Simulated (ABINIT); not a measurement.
## Aluminum (Fm-3m): electron-phonon coupling

Aim: phonons of metallic Aluminum (Fm-3m) and how strongly they couple to the electrons.

Program: ABINIT 10.8.3. Level of theory: DFT PBE, scalar-relativistic, plane waves, PseudoDojo norm-conserving pseudopotentials. Results are calculated unless marked as measured.

This is a report of a sequence of runs, with most program output left out.

### 1. The structure

It takes space group Fm-3m (No. 225, cubic). Conventional cell: a = 4.050 Å, b = 4.050 Å, c = 4.050 Å, α = 90.00°, β = 90.00°, γ = 90.00°. Al has 12 Al at 2.86 Å nearest.

### 2. A probe with smearing

A first run with smearing and empty bands tells whether the crystal has a gap, which decides between fixed occupations and smearing later on.

File probe.abi:

```
# ground state
tolvrs 1.0d-08
prtden 1
prtwf 1

# basis, mesh and filling
ecut 16.0
ngkpt 8 8 8
nshiftk 1
shiftk 0.0 0.0 0.0
istwfk *1
occopt 7
tsmear 0.005
nband 6
nstep 100
diemac 9.0
prtebands 0
prtgsr 0

# cell and atoms
acell 5.411243404 5.411243404 5.411243404
rprim 
    0.0 0.7071067812 0.7071067812
    0.7071067812 0.0 0.7071067812
    0.7071067812 0.7071067812 0.0
ntypat 1
znucl 13
natom 1
typat 1
xred 
    0.0 0.0 0.0
pp_dirpath "./pseudo"
pseudos "Al.upf"
```

The run is started by

```bash
$ OMP_NUM_THREADS=1 mpirun -n 2 abinit probe.abi > probe.log
```

The job ended after 1.5 s (2 MPI ranks of Intel Xeon 6975P-C (Granite Rapids), shared host; 2.5 s of CPU time).

Read from the output:

* volume per atom: 16.60 Å³
* pressure: -0.8544 GPa
* gap on the k-mesh: 0 eV

No gap opens on this mesh, so smearing is kept; the printed pressure holds the stress of the finite basis too.

### 3. Relaxing the cell and atoms

The harmonic expansion needs vanishing forces, and a free crystal bears no stress, so cell and atoms are brought to rest. Stress is more sensitive to the basis than forces are: the last 3 Ha under the cutoff are smoothed with ecutsm, and the cutoff is raised above that of the later runs.

File relax.abi:

```
# relaxation
ionmov 2
optcell 2
dilatmx 1.08
ntime 40
tolmxf 1.0d-05
tolvrs 1.0d-14
prtwf 0
prtden 0
chksymtnons 0

# basis, mesh and filling
ecut 21.0
ecutsm 3.0
ngkpt 12 12 12
nshiftk 1
shiftk 0.0 0.0 0.0
istwfk *1
occopt 7
tsmear 0.01
nband 6
nstep 100
diemac 1000000.0
prtebands 0
prtgsr 0

# cell and atoms
acell 5.411243404 5.411243404 5.411243404
rprim 
    0.0 0.7071067812 0.7071067812
    0.7071067812 0.0 0.7071067812
    0.7071067812 0.7071067812 0.0
ntypat 1
znucl 13
natom 1
typat 1
xred 
    0.0 0.0 0.0
pp_dirpath "./pseudo"
pseudos "Al.upf"
```

The run is started by

```bash
$ OMP_NUM_THREADS=1 mpirun -n 2 abinit relax.abi > relax.log
```

The job ended after 11 s (2 MPI ranks).

Relaxation path:

| step | energy less that of the first step (eV) | largest force (eV/Å) | volume (Å³) |
| --- | --- | --- | --- |
| 1 | 0.0000 | 0.0000 | 16.60 |
| 2 | -0.0001 | 0.0000 | 16.57 |
| 3 | -0.0003 | 0.0000 | 16.47 |
| 4 | -0.0003 | 0.0000 | 16.47 |

| conventional cell, symmetrised | before | after | change |
| --- | --- | --- | --- |
| a (Å) | 4.050 | 4.039 | -0.3 % |
| b (Å) | 4.050 | 4.039 | -0.3 % |
| c (Å) | 4.050 | 4.039 | -0.3 % |
| volume (Å³/atom) | 16.60 | 16.47 | -0.8 % |

The relaxed structure:

```
Al
1.0
     0.00000    2.01936    2.01936
     2.01936    0.00000    2.01936
     2.01936    2.01936    0.00000
Al
1
Cartesian
  0.0000 0.0000 0.0000
```

Numbers from this step:

```
volume per atom : 16.47 Å³
pressure        : -4.57e-5 GPa
```

The volume changes by -0.8 % in this run and stands -0.8 % from the first cell.

### 4. Ground state

First-order wavefunctions inherit every error of the ground state, hence the very tight tolvrs. Smearing stays on, as the first look found no gap above 0.3 eV.

File gs.abi:

```
# ground state
tolvrs 1.0d-16
prtden 1
prtwf 1

# basis, mesh and filling
ecut 16.0
ngkpt 12 12 12
nshiftk 1
shiftk 0.0 0.0 0.0
istwfk *1
occopt 7
tsmear 0.01
nband 6
nstep 100
diemac 1000000.0
prtebands 0
prtgsr 0

# cell and atoms
acell 5.396704028 5.396704028 5.396704028
rprim 
    0.0 0.7071067812 0.7071067812
    0.7071067812 0.0 0.7071067812
    0.7071067812 0.7071067812 0.0
ntypat 1
znucl 13
natom 1
typat 1
xred 
    0.0 0.0 0.0
pp_dirpath "./pseudo"
pseudos "Al.upf"
```

The run is started by

```bash
$ OMP_NUM_THREADS=1 mpirun -n 2 abinit gs.abi > gs.log
```

Wall time 2.3 s (2 MPI ranks); 4.1 s of CPU time.

Numbers from this step:

```yaml
pressure: -0.1988 GPa
```

The cell stands at -0.20 GPa: the relaxation ran with a smoothed and higher cutoff, and the difference is a stress of the finite basis.

### 5. Linear response at Γ

At q = 0 one unit cell holds all displacements. The response is solved for single atoms along the cell's directions, and symmetry skips those that follow from others. The crystal is treated as a metal, which screens a static field, so no field response is asked.

File dfpt_gamma.abi:

```

# common to the responses
getwfk_filepath "gso_WFK"
kptopt 2
nqpt 1
qpt 0.0 0.0 0.0
asr 0
chneut 0

# displacements
rfphon 1
rfatpol 1 1
rfdir 1 1 1
tolvrs 1.0d-10
prtwf 0
prtpot 1

# basis, mesh and filling
ecut 16.0
ngkpt 12 12 12
nshiftk 1
shiftk 0.0 0.0 0.0
istwfk *1
occopt 7
tsmear 0.01
nband 6
nstep 100
diemac 1000000.0
prtebands 0
prtgsr 0

# cell and atoms
acell 5.396704028 5.396704028 5.396704028
rprim 
    0.0 0.7071067812 0.7071067812
    0.7071067812 0.0 0.7071067812
    0.7071067812 0.7071067812 0.0
ntypat 1
znucl 13
natom 1
typat 1
xred 
    0.0 0.0 0.0
pp_dirpath "./pseudo"
pseudos "Al.upf"
```

The run is started by

```bash
$ OMP_NUM_THREADS=1 mpirun -n 2 abinit dfpt_gamma.abi > dfpt_gamma.log
```

It took 3.6 s on 2 MPI ranks; 6.9 s of CPU time.

With one atom there are acoustic modes alone, which should vanish; they come out at 0.18 cm⁻¹ in size, the error that the sum rule removes later.

### 6. Phonons on a q mesh

Linear response treats each wavevector of the 4×4×4 mesh in the unit cell; the first-order potentials are kept for the electron-phonon matrix elements.

File dfpt_q.abi:

```
ndtset 7

# wavevectors
qpt1 0.25 0.0 0.0
qpt2 0.5 0.0 0.0
qpt3 0.25 0.25 0.0
qpt4 0.5 0.25 0.0
qpt5 -0.25 0.25 0.0
qpt6 0.5 0.5 0.0
qpt7 -0.25 0.5 0.25

# displacements
getwfk_filepath "gso_WFK"
getwfq_filepath "gso_WFK"
kptopt 3
nqpt 1
rfphon 1
rfatpol 1 1
rfdir 1 1 1
tolvrs 1.0d-10
prtwf 0
prtpot 1

# basis, mesh and filling
ecut 16.0
ngkpt 12 12 12
nshiftk 1
shiftk 0.0 0.0 0.0
istwfk *1
occopt 7
tsmear 0.01
nband 6
nstep 100
diemac 1000000.0
prtebands 0
prtgsr 0

# cell and atoms
acell 5.396704028 5.396704028 5.396704028
rprim 
    0.0 0.7071067812 0.7071067812
    0.7071067812 0.0 0.7071067812
    0.7071067812 0.7071067812 0.0
ntypat 1
znucl 13
natom 1
typat 1
xred 
    0.0 0.0 0.0
pp_dirpath "./pseudo"
pseudos "Al.upf"
```

The run is started by

```bash
$ OMP_NUM_THREADS=1 mpirun -n 2 abinit dfpt_q.abi > dfpt_q.log
```

It took 3.1 min on 2 MPI ranks.

Read from the output:

```
lowest mode on the q mesh (acoustic ones at the zone centre apart) : 111.0 cm⁻¹
```

Frequencies (cm⁻¹) before the sum rule at the irreducible wavevectors but Γ, which is solved apart; negative means imaginary. Frequencies by wavevector:

| q (fractions) | star | mode 1 | mode 2 | mode 3 |
| --- | --- | --- | --- | --- |
| 0.25 0 0 | 8 | 111 | 111 | 227.1 |
| 0.5 0 0 | 4 | 140.1 | 140.1 | 312.3 |
| 0.25 0.25 0 | 6 | 137.7 | 137.7 | 224.9 |
| 0.5 0.25 0 | 24 | 172.8 | 222.3 | 295.3 |
| -0.25 0.25 0 | 12 | 154.4 | 209.1 | 277.7 |
| 0.5 0.5 0 | 3 | 196.1 | 196.1 | 331.6 |
| -0.25 0.5 0.25 | 6 | 215.4 | 268.3 | 268.3 |

### 7. Dispersion

anaddb transforms the dynamical matrices to force constants and back along the path; points of the mesh come back as solved, but for the sum rule and, in polar crystals, the LO-TO term at Γ; the rest is interpolation.

File anaddb.abi:

```
ddb_filepath "all_DDB"
output_file "anaddb.abo"
outdata_prefix "anaddb"
ifcflag 1
ngqpt 4 4 4
nqshft 1
q1shft 0.0 0.0 0.0
asr 1
chneut 0
dipdip 0
dipquad 0
quadquad 0
enunit 0
eivec 0
nph1l 62
qph1l 
    0.0 0.0 0.0 1.0
    0.05 0.0 0.05 1.0
    0.1 0.0 0.1 1.0
    0.15 0.0 0.15 1.0
    0.2 0.0 0.2 1.0
    0.25 0.0 0.25 1.0
    0.3 0.0 0.3 1.0
    0.35 0.0 0.35 1.0
    0.4 0.0 0.4 1.0
    0.45 0.0 0.45 1.0
    0.5 0.0 0.5 1.0
    0.5125 0.025 0.5125 1.0
    0.525 0.05 0.525 1.0
    0.5375 0.075 0.5375 1.0
    0.55 0.1 0.55 1.0
    0.5625 0.125 0.5625 1.0
    0.575 0.15 0.575 1.0
    0.5875 0.175 0.5875 1.0
    0.6 0.2 0.6 1.0
    0.6125 0.225 0.6125 1.0
    0.625 0.25 0.625 1.0
    0.375 0.375 0.75 1.0
    0.3375 0.3375 0.675 1.0
    0.3 0.3 0.6 1.0
    0.2625 0.2625 0.525 1.0
    0.225 0.225 0.45 1.0
    0.1875 0.1875 0.375 1.0
    0.15 0.15 0.3 1.0
    0.1125 0.1125 0.225 1.0
    0.075 0.075 0.15 1.0
    0.0375 0.0375 0.075 1.0
    0.0 0.0 0.0 1.0
    0.05 0.05 0.05 1.0
    0.1 0.1 0.1 1.0
    0.15 0.15 0.15 1.0
    0.2 0.2 0.2 1.0
    0.25 0.25 0.25 1.0
    0.3 0.3 0.3 1.0
    0.35 0.35 0.35 1.0
    0.4 0.4 0.4 1.0
    0.45 0.45 0.45 1.0
    0.5 0.5 0.5 1.0
    0.5 0.475 0.525 1.0
    0.5 0.45 0.55 1.0
    0.5 0.425 0.575 1.0
    0.5 0.4 0.6 1.0
    0.5 0.375 0.625 1.0
    0.5 0.35 0.65 1.0
    0.5 0.325 0.675 1.0
    0.5 0.3 0.7 1.0
    0.5 0.275 0.725 1.0
    0.5 0.25 0.75 1.0
    0.5 0.225 0.725 1.0
    0.5 0.2 0.7 1.0
    0.5 0.175 0.675 1.0
    0.5 0.15 0.65 1.0
    0.5 0.125 0.625 1.0
    0.5 0.1 0.6 1.0
    0.5 0.075 0.575 1.0
    0.5 0.05 0.55 1.0
    0.5 0.025 0.525 1.0
    0.5 0.0 0.5 1.0
```

File mrgddb.in:

```
all_DDB
merged
8
dfpt_gammao_DDB
dfpt_qo_DS1_DDB
dfpt_qo_DS2_DDB
dfpt_qo_DS3_DDB
dfpt_qo_DS4_DDB
dfpt_qo_DS5_DDB
dfpt_qo_DS6_DDB
dfpt_qo_DS7_DDB
```

The run is started by

```bash
$ mrgddb < mrgddb.in > mrgddb.log
$ OMP_NUM_THREADS=1 anaddb anaddb.abi > anaddb.log
```

It took 0.66 s on 1 thread.

Numbers from this step:

- lowest frequency on the path: 0 cm⁻¹

Anaddb. The phonon branches at the labelled points (cm⁻¹):

| point | branch 1 | branch 2 | branch 3 |
| --- | --- | --- | --- |
| Γ | 0 | 0 | 0 |
| halfway | 138 | 138 | 225 |
| X | 196 | 196 | 332 |
| halfway | 193 | 219 | 322 |
| U | 184 | 260 | 294 |
| jump to K | 184 | 260 | 294 |
| halfway | 127 | 163 | 244 |
| Γ | 0 | 0 | 0 |
| halfway | 111 | 111 | 227 |
| L | 140 | 140 | 312 |
| halfway | 173 | 216 | 301 |
| W | 215 | 268 | 268 |
| halfway | 207 | 222 | 312 |
| X | 196 | 196 | 332 |

All branches are real along the path.

### 8. Density of states

Sums over the zone need many more wavevectors than were solved, so the interpolation is sampled on a dense mesh.

File anaddb.abi:

```
ddb_filepath "all_DDB"
output_file "anaddb.abo"
outdata_prefix "anaddb"
ifcflag 1
ngqpt 4 4 4
nqshft 1
q1shft 0.0 0.0 0.0
asr 1
chneut 0
dipdip 0
dipquad 0
quadquad 0
prtdos 2
ng2qpt 19 19 19
dosdeltae 4.5563e-06
ntemper 11
temperinc 100.0
tempermin 0.0
```

The run is started by

```bash
$ OMP_NUM_THREADS=1 anaddb anaddb.abi > anaddb.log
```

Run time: 0.78 s. Hardware: 1 thread.

Read from the output:

* share of modes beyond 3i cm⁻¹ on the dense interpolated mesh: 0
* zero-point energy per atom: 38.82 meV
* heat capacity at 300 K: 22.83 J/(mol atoms K)
* vibrational entropy at 300 K: 27.26 J/(mol atoms K)

The phonon density of states has structure finer than the step of the table below, so its rows give means over 20 cm⁻¹, whole bins alone (the curve runs from -30 to 362 cm⁻¹). Peaks (cm⁻¹: height): 194.0: 0.0220, 296.0: 0.0271.

Tetrahedra. Table of phonon density of states by wavenumber; means over each step:

| wavenumber (cm⁻¹) | phonon density of states (1/cm⁻¹/cell) |
| --- | --- |
| 0 | 1.5e-6 |
| 20 | 4.6e-5 |
| 40 | 3.4e-4 |
| 60 | 9.1e-4 |
| 80 | 0.00183 |
| 100 | 0.00337 |
| 120 | 0.00609 |
| 140 | 0.0135 |
| 160 | 0.0190 |
| 180 | 0.0211 |
| 200 | 0.0176 |
| 220 | 0.0105 |
| 240 | 0.0102 |
| 260 | 0.00833 |
| 280 | 0.0149 |
| 300 | 0.0197 |
| 320 | 0.00271 |
| 340 | 1.7e-5 |

Harmonic thermodynamic functions per atom, summed over the density of states scaled to three modes an atom; melting is ignored. Thermodynamic functions:

| T (K) | F_vib (meV/atom) | S (J/mol-atom/K) | C_V (J/mol-atom/K) |
| --- | --- | --- | --- |
| 0 | 38.82 | 0 | 0 |
| 50 | 38.69 | 1.162 | 3.638 |
| 100 | 36.79 | 6.608 | 12.69 |
| 200 | 23.58 | 18.42 | 20.55 |
| 300 | -0.32 | 27.26 | 22.83 |
| 400 | -32.2 | 33.97 | 23.72 |
| 500 | -70.27 | 39.31 | 24.15 |
| 600 | -113.4 | 43.74 | 24.39 |
| 700 | -160.7 | 47.51 | 24.53 |
| 800 | -211.7 | 50.79 | 24.63 |
| 900 | -265.9 | 53.7 | 24.69 |
| 1000 | -322.9 | 56.3 | 24.74 |

At 300 K the heat capacity has reached 92 % of the Dulong-Petit value.

### 9. Levels on a dense mesh

The coupling is a sum over pairs of states at the Fermi level and needs a much denser mesh than the density does.

File nscf.abi:

```
# bands on a dense mesh
iscf -2
getden_filepath "gso_DEN"
tolwfr 1.0d-16
nbdbuf 2
prtwf 1

# basis, mesh and filling
ecut 16.0
ngkpt 36 36 36
nshiftk 1
shiftk 0.0 0.0 0.0
istwfk *1
occopt 7
tsmear 0.01
nband 6
nstep 100
diemac 1000000.0
prtebands 0
prtgsr 0

# cell and atoms
acell 5.396704028 5.396704028 5.396704028
rprim 
    0.0 0.7071067812 0.7071067812
    0.7071067812 0.0 0.7071067812
    0.7071067812 0.7071067812 0.0
ntypat 1
znucl 13
natom 1
typat 1
xred 
    0.0 0.0 0.0
pp_dirpath "./pseudo"
pseudos "Al.upf"
```

The run is started by

```bash
$ OMP_NUM_THREADS=1 mpirun -n 2 abinit nscf.abi > nscf.log
```

It took 17 s on 2 MPI ranks.

### 10. Electron-phonon sums

The double-delta sum over the Fermi surface is done by tetrahedra, which need no width.

File eph.abi:

```
# electron-phonon driver
optdriver 7
eph_task 1
getwfk_filepath "nscfo_WFK"
getddb_filepath "all_DDB"
getdvdb_filepath "all_DVDB"
ddb_ngqpt 4 4 4
eph_intmeth 2
eph_fsewin 0.15
symdynmat 0
dipdip 0
dipquad 0
quadquad 0
ph_ngqpt 12 12 12
ph_nqshift 1
ph_qshift 0.0 0.0 0.0
ph_intmeth 1
ph_smear 3.0 meV
ph_ndivsm 8
ph_nqpath 3
ph_qpath 
    0.0 0.0 0.0
    0.5 0.0 0.5
    0.625 0.25 0.625
prtphdos 0

# basis, mesh and filling
ecut 16.0
ngkpt 36 36 36
nshiftk 1
shiftk 0.0 0.0 0.0
istwfk *1
occopt 7
tsmear 0.01
nband 6
nstep 100
diemac 1000000.0
prtebands 0
prtgsr 0

# cell and atoms
acell 5.396704028 5.396704028 5.396704028
rprim 
    0.0 0.7071067812 0.7071067812
    0.7071067812 0.0 0.7071067812
    0.7071067812 0.7071067812 0.0
ntypat 1
znucl 13
natom 1
typat 1
xred 
    0.0 0.0 0.0
pp_dirpath "./pseudo"
pseudos "Al.upf"
```

The run is started by

```bash
$ mrgdv merge all_DVDB dfpt_gammao_POT1 dfpt_qo_DS1_POT1 dfpt_qo_DS1_POT2 dfpt_qo_DS2_POT1 dfpt_qo_DS2_POT2 dfpt_qo_DS3_POT1 dfpt_qo_DS4_POT1 dfpt_qo_DS4_POT2 dfpt_qo_DS4_POT3 dfpt_qo_DS5_POT1 dfpt_qo_DS5_POT3 dfpt_qo_DS6_POT1 dfpt_qo_DS7_POT1 dfpt_qo_DS7_POT2
$ OMP_NUM_THREADS=1 mpirun -n 2 abinit eph.abi > eph.log
```

Run time: 4.5 min. Hardware: 2 MPI ranks; 9 min of CPU time.

Read from the output:

```yaml
electron_phonon_coupling_constant: 0.3862
density_of_states_at_the_fermi_level: 0.3913 states/eV/cell
logarithmic_mean_frequency_weighted_by_the_coupling: 319.4 K
```

Couplings of single modes at the solved wavevectors; frequencies and widths converted from Hartree. Mode couplings:

| q (fractions) | mode | frequency (cm⁻¹) | lambda | linewidth (GHz) |
| --- | --- | --- | --- | --- |
| 0.25 0 0 | 1 | 111.1 | 0.0549 | 3.09 |
| 0.25 0 0 | 2 | 111.1 | 0.0549 | 3.09 |
| 0.25 0 0 | 3 | 227.1 | 0.1784 | 42.02 |
| 0.5 0 0 | 1 | 140.1 | 0.0839 | 7.53 |
| 0.5 0 0 | 2 | 140.1 | 0.0839 | 7.53 |
| 0.5 0 0 | 3 | 312.3 | 0.1769 | 78.82 |
| 0.25 0.25 0 | 1 | 137.7 | 0.1176 | 10.18 |
| 0.25 0.25 0 | 2 | 137.7 | 0.1176 | 10.18 |
| 0.25 0.25 0 | 3 | 224.9 | 0.3584 | 82.81 |
| 0.5 0.25 0 | 1 | 172.8 | 0.1247 | 17.01 |
| 0.5 0.25 0 | 2 | 222.3 | 0.0865 | 19.53 |
| 0.5 0.25 0 | 3 | 295.3 | 0.1818 | 72.43 |
| -0.25 0.25 0 | 1 | 154.4 | 0.0261 | 2.84 |
| -0.25 0.25 0 | 2 | 209.1 | 0.1492 | 29.79 |
| -0.25 0.25 0 | 3 | 277.7 | 0.2149 | 75.74 |
| 0.5 0.5 0 | 1 | 196.1 | 0.1019 | 17.9 |
| 0.5 0.5 0 | 2 | 196.1 | 0.1019 | 17.9 |
| 0.5 0.5 0 | 3 | 331.6 | 0.1295 | 65.04 |
| -0.25 0.5 0.25 | 1 | 215.4 | 0.0676 | 14.33 |
| -0.25 0.5 0.25 | 2 | 268.3 | 0.1625 | 53.45 |
| -0.25 0.5 0.25 | 3 | 268.3 | 0.1625 | 53.45 |

ω_log is not in the output file: it is worked out here from the mode couplings with the weights of the stars. The run also writes an interpolated α²F; it is smeared by 3 meV, which distorts soft spectra, and is not used here.

λ sums to 0.39 on the q mesh, where the acoustic modes at Γ count as zero; the strongest single coupling, 0.36, is that of mode 3 at q = (0.25 0.25 0) (the Gaussian sums give totals of 0.36).

### 11. Coupling on the Fermi surface

The same sum with Gaussians of 0.14 eV shows how far λ hangs on the way of summing.

Edit eph.abi of step 10 so:

```diff
@@ -7,3 +7,4 @@
 ddb_ngqpt 4 4 4
-eph_intmeth 2
+eph_intmeth 1
+eph_fsmear 0.005
 eph_fsewin 0.15
```

The run is started by

```bash
$ OMP_NUM_THREADS=1 mpirun -n 2 abinit eph.abi > eph.log
```

The job ended after 13 min (2 MPI ranks).

Read from the output:

* electron-phonon coupling constant: 0.3602
* logarithmic mean frequency weighted by the coupling: 323.2 K

Couplings of single modes at the solved wavevectors; frequencies and widths converted from Hartree. Mode couplings:

| q (fractions) | mode | frequency (cm⁻¹) | lambda | linewidth (GHz) |
| --- | --- | --- | --- | --- |
| 0.25 0 0 | 1 | 111.1 | 0.0551 | 3.11 |
| 0.25 0 0 | 2 | 111.1 | 0.0551 | 3.11 |
| 0.25 0 0 | 3 | 227.1 | 0.1673 | 39.41 |
| 0.5 0 0 | 1 | 140.1 | 0.0629 | 5.65 |
| 0.5 0 0 | 2 | 140.1 | 0.0629 | 5.65 |
| 0.5 0 0 | 3 | 312.3 | 0.1409 | 62.78 |
| 0.25 0.25 0 | 1 | 137.7 | 0.0897 | 7.77 |
| 0.25 0.25 0 | 2 | 137.7 | 0.0897 | 7.77 |
| 0.25 0.25 0 | 3 | 224.9 | 0.3003 | 69.38 |
| 0.5 0.25 0 | 1 | 172.8 | 0.1055 | 14.39 |
| 0.5 0.25 0 | 2 | 222.3 | 0.0725 | 16.37 |
| 0.5 0.25 0 | 3 | 295.3 | 0.1566 | 62.4 |
| -0.25 0.25 0 | 1 | 154.4 | 0.0208 | 2.27 |
| -0.25 0.25 0 | 2 | 209.1 | 0.1318 | 26.31 |
| -0.25 0.25 0 | 3 | 277.7 | 0.2286 | 80.55 |
| 0.5 0.5 0 | 1 | 196.1 | 0.1459 | 25.63 |
| 0.5 0.5 0 | 2 | 196.1 | 0.1459 | 25.63 |
| 0.5 0.5 0 | 3 | 331.6 | 0.1385 | 69.59 |
| -0.25 0.5 0.25 | 1 | 215.4 | 0.0863 | 18.3 |
| -0.25 0.5 0.25 | 2 | 268.3 | 0.2062 | 67.83 |
| -0.25 0.5 0.25 | 3 | 268.3 | 0.2062 | 67.83 |

ω_log is not in the output file: it is worked out here from the mode couplings with the weights of the stars. The run also writes an interpolated α²F; it is smeared by 3 meV, which distorts soft spectra, and is not used here.

λ sums to 0.36 on the q mesh, where the acoustic modes at Γ count as zero, against 0.39 by tetrahedra; the strongest single coupling, 0.30, is that of mode 3 at q = (0.25 0.25 0).

### 12. Electron-phonon sums

The same sum with Gaussians of 0.27 eV shows how far λ hangs on the way of summing.

Edit eph.abi of step 11 so:

```diff
@@ -8,3 +8,3 @@
 eph_intmeth 1
-eph_fsmear 0.005
+eph_fsmear 0.01
 eph_fsewin 0.15
```

It took 11 min on 2 MPI ranks.

The run was cut off at its time limit.

### 13. The ways of summing compared

On a dense enough mesh, tetrahedra and narrow Gaussians give the same coupling.

λ by way of summing:

| Fermi-surface sums | lambda (q mesh) | ω_log (K) | CPU time (s) |
| --- | --- | --- | --- |
| tetrahedra | 0.3862 | 319.4 | 537.4 |
| Gaussian 0.005 Ha | 0.3602 | 323.2 | 1543 |

On the q mesh λ spans 0.36 to 0.39, so the totals agree within 7 %; the q mesh is not tested by this.

### 14. Transition temperature

The McMillan formula in Allen and Dynes' form turns λ and ω_log into an estimate; the Coulomb term μ* isn't computed, so a range is typed.

From lambda and omega_log of the tetrahedron sum on the q mesh; mu* is typed. Tc by μ*:

| mu* | Tc (K) |
| --- | --- |
| 0.1 | 1.09 |
| 0.13 | 0.44 |
| 0.16 | 0.124 |

With λ = 0.39 (the sum on the mesh) the estimate falls from 1.1 to 0.12 K over the range of μ*; Tc hangs exponentially on λ, whose q mesh was not tested.

### 15. Summary of results

* space group after relaxation: Fm-3m
* volume per atom: 16.5 Å³
* q mesh: 4×4×4
* lowest mode on the q mesh (acoustic ones at the zone centre apart): 111.0 cm⁻¹
* zero-point energy per atom: 38.8 meV
* heat capacity at 300 K: 22.8 J/(mol atoms K)
* vibrational entropy at 300 K: 27.3 J/(mol atoms K)
* electron-phonon coupling constant: 0.386
* logarithmic mean frequency weighted by the coupling: 319.4 K
* density of states at the Fermi level: 0.391 states/eV/cell
* imaginary modes on the q mesh: none

The electron-phonon coupling of Aluminum (Fm-3m) is weak, λ = 0.39 with ω_log = 319 K, which gives an estimated Tc of 0.44 K at μ* = 0.13; the meshes were not tested. Aluminum (Fm-3m) is dynamically stable on the 4×4×4 mesh; its spectrum reaches 332 cm⁻¹. These are harmonic frequencies at zero temperature: anharmonic shifts and linewidths and thermal expansion are left out. In a metal the frequencies hang on the k mesh and the smearing, most of all near Kohn anomalies.

[Host names and launcher messages were left out of these logs when they were recorded.]

[Logs are printed without paths, hosts, clocks, repeated set-up lines and the standing remarks that a program may print on its own settings, such as how far it seeks lower states.]

[Hosts, paths, dates, database ids (printed as entryN), source tags and the programs' standing remarks are cut or masked in the printed files.]
